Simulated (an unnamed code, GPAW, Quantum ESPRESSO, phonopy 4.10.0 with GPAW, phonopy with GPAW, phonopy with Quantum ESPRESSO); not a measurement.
# HfO2 (Fm-3m): converging finite-displacement phonons, part 3 of 3

Wanted: convergence of finite-displacement phonons of HfO2 (Fm-3m).

Quantum ESPRESSO 7.5; DFT LDA, scalar-relativistic, plane waves, JTH PAW pseudopotentials (first level; the others are named where they enter).

So far, highest optical zone-centre mode (no LO-TO term) (cm⁻¹): step 5 (force constants by phonopy, Quantum ESPRESSO LDA (own cell)) 608; step 10 (force constants by phonopy, shift 0.001 Å, LDA, phonopy 4.10.0 with GPAW) 611; step 13 (from forces to phonons, shift 0.005 Å, LDA, phonopy 4.10.0 with GPAW) 610; step 16 (from forces to phonons, shift 0.05 Å, LDA, phonopy 4.10.0 with GPAW) 611; step 19 (from forces to phonons, shift 0.1 Å, LDA, phonopy 4.10.0 with GPAW) 614.

### Step 22. Force constants by phonopy, shift 0.2 Å

Level of this step: DFT LDA, scalar-relativistic, plane waves, GPAW PAW setups (phonopy 4.10.0 with GPAW).

phonons.py

```python
import numpy as np
import phonopy

ph = phonopy.load('phonopy_disp.yaml', produce_fc=False, is_nac=False)
f = np.load('forces.npy')
ph.forces = f - f.mean(axis=1, keepdims=True)
ph.produce_force_constants()
ph.symmetrize_force_constants()
ph.run_qpoints([[0, 0, 0]])
print('THz', np.round(ph.qpoints.frequencies[0], 3))
ph.set_irreps([0, 0, 0], degeneracy_tolerance=0.05)
ph.show_irreps()
```

Launch:

```
$ python phonons.py
```

Output:

```text
THz [-0.     0.     0.     9.203  9.203  9.203 18.656 18.656 18.656]

-------------------------------
  Irreducible representations
-------------------------------
q-point: [0. 0. 0.]
Point group: m-3m
Point group at q-point: m-3m

Original rotation matrices:

     1         2         3         4         5         6
 --------  --------  --------  --------  --------  --------
  1  0  0  -1  0  0   1  1  1  -1 -1 -1   0  1  0   0 -1  0
  0  1  0   0 -1  0   0  0 -1   0  0  1   1  0  0  -1  0  0
  0  0  1   0  0 -1  -1  0  0   1  0  0  -1 -1 -1   1  1  1

     7         8         9        10        11        12
 --------  --------  --------  --------  --------  --------
[...]
13        14        15        16        17        18
 --------  --------  --------  --------  --------  --------
[...]
37        38        39        40        41        42
[...]
43        44        45        46        47        48
[...]
Transformation matrix:

 0.000  0.500  0.500
 0.500  0.000  0.500
 0.500  0.500  0.000

[...]
C4        S4       C4^2       sgh       C2        sgd
[...]
C4^2       sgh       C2        sgd       C3        S6
[...]
C2        sgd       C3        S6        C4        S4
[...]
C3        S6        C2        sgd       C3        S6
[...]
C4        S4        C3        S6        C4        S4
[...]
C3        S6        C2        sgd       C3        S6
 --------  --------  --------  --------  --------  --------
[...]
C2        sgd       C3        S6        C4        S4
 --------  --------  --------  --------  --------  --------
[...]
0  0 -1   0  0  1   0  0 -1   0  0  1   0  0 -1   0  0  1
  0 -1  0   0  1  0  -1  0  0   1  0  0   0  1  0   0 -1  0

Character table:

  1 (  -0.000): T1u
    ( 3,   0.0) ( 3, 180.0) ( 1,   0.0) ( 1, 180.0) ( 1, 180.0) ( 1,   0.0)
    ( 1,   0.0) ( 1, 180.0) ( 1, 180.0) ( 1,   0.0) ( 1, 180.0) ( 1,   0.0)
    ( 1, 180.0) ( 1,   0.0) ( 1, 180.0) ( 1,   0.0) ( 0,   0.0) ( 0,   0.0)
[...]
4 (   9.203): T1u
[...]
7 (  18.656): T2g
[...]
( 0,   0.0) ( 0,   0.0) ( 1,   0.0) ( 1,   0.0) ( 0,   0.0) ( 0,   0.0)
    ( 1,   0.0) ( 1,   0.0) ( 0,   0.0) ( 0,   0.0) ( 1, 180.0) ( 1, 180.0)
```

The highest optical mode goes from 608 cm⁻¹ in the first run to 622 cm⁻¹ in the same cell.

### Step 23. The two compared: Quantum ESPRESSO LDA JTH PAW 50 (own cell) and GPAW LDA 650, shift 0.2 A

Worked out from the results:

```
root-mean-square difference : 30.21 cm⁻¹
largest difference          : 40.1 cm⁻¹
```

Optical modes, paired by symmetry label. Frequencies side by side, by row:

```
q (reciprocal lattice)  mode  Quantum ESPRESSO LDA JTH PAW 50 (own cell) (cm⁻¹)  GPAW LDA 650, shift 0.2 A (cm⁻¹)
                 0 0 0     4                                              266.9                               307
                 0 0 0     5                                              266.9                               307
                 0 0 0     6                                              266.9                               307
                 0 0 0     7                                              607.6                             622.3
                 0 0 0     8                                              607.6                             622.3
                 0 0 0     9                                              607.6                             622.3
```

The largest difference on the solved modes is 40.1 cm⁻¹, 6.6 % of the first level's highest frequency, on a mode that goes from 267 to 307 cm⁻¹.

### Step 24. The ladder

Results are set side by side.

Optical modes at the zone centre, no LO-TO term. Levels:

```
                                     level  volume (Å³/atom)  highest (cm⁻¹)  median (cm⁻¹)  lowest optical (cm⁻¹)  imaginary modes
Quantum ESPRESSO LDA JTH PAW 50 (own cell)             10.29           607.6          437.2                  266.9                0
                GPAW LDA 650, shift 0.02 A             10.29           610.6            441                  271.5                0
               GPAW LDA 650, shift 0.001 A             10.29           610.6          440.8                  271.1                0
               GPAW LDA 650, shift 0.005 A             10.29           610.5          440.8                  271.1                0
                GPAW LDA 650, shift 0.05 A             10.29           611.2          442.4                  273.6                0
                 GPAW LDA 650, shift 0.1 A             10.29           613.5          447.2                    281                0
                 GPAW LDA 650, shift 0.2 A             10.29           622.3          464.6                    307                0
```

The highest mode spans 607.6 to 622.3 cm⁻¹ over the rows.

### Step 25. What came out

| Quantity | Value |
| --- | --- |
| space group after relaxation | Fm-3m |
| highest and lowest optical mode, Quantum ESPRESSO LDA JTH PAW 50 (own cell) | 608 and 267 cm⁻¹ |
| highest and lowest optical mode, GPAW LDA 650, shift 0.02 A | 611 and 272 cm⁻¹ |
| highest and lowest optical mode, GPAW LDA 650, shift 0.001 A | 611 and 271 cm⁻¹ |
| highest and lowest optical mode, GPAW LDA 650, shift 0.005 A | 610 and 271 cm⁻¹ |
| highest and lowest optical mode, GPAW LDA 650, shift 0.05 A | 611 and 274 cm⁻¹ |
| highest and lowest optical mode, GPAW LDA 650, shift 0.1 A | 614 and 281 cm⁻¹ |
| highest and lowest optical mode, GPAW LDA 650, shift 0.2 A | 622 and 307 cm⁻¹ |
| highest optical zone-centre mode (no LO-TO term) (first level) | 607.6 cm⁻¹ |

**Reading.** Beside shift 0.02 A, shift 0.001 A, shift 0.005 A and shift 0.05 A hold all modes within the tolerance of 6 cm⁻¹, while shift 0.2 A moves one by 35.5 cm⁻¹. Against the plane-wave reference shift 0.02 A misses by 0.64 % of its highest frequency (root mean square), an offset that the series doesn't resolve (program, basis, potentials). With Quantum ESPRESSO LDA the optical modes of HfO2 at the zone centre run from 267 to 608 cm⁻¹, so it is stable at Γ. Without the LO-TO term the highest polar mode is the transverse one. No row of the table has an imaginary mode at the zone centre; other wavevectors were not solved. All members share one cell. Only the limit of small shifts gives harmonic frequencies; anharmonic terms grow as the square of the shift, soonest in soft modes. Linewidths and thermal expansion are left out. Spin-orbit coupling is left out, which can matter for the heavy elements here. The unnamed code's run uses PAW files made for PBE under another functional.

Measured cost of this study's runs, whether or not they are used above (LDA, HfO2, 3 atoms), on shared hosts:

| program | run | k-mesh | cutoff | supercell | hardware | runs | wall time |
| --- | --- | --- | --- | --- | --- | --- | --- |
| unnamed code | SCF | 6×6×6 | 420 eV | – | 4 threads of Arm Neoverse V1 | 1 | 0.57 s |

[Host names and launcher messages were left out of these logs when they were recorded.]

[Logs are printed without paths, hosts, clocks, repeated set-up lines and the standing remarks that a program may print on its own settings, such as how far it seeks lower states.]

[Hosts, paths, dates, database ids (printed as entryN), source tags and the programs' standing remarks are cut or masked in the printed files.]
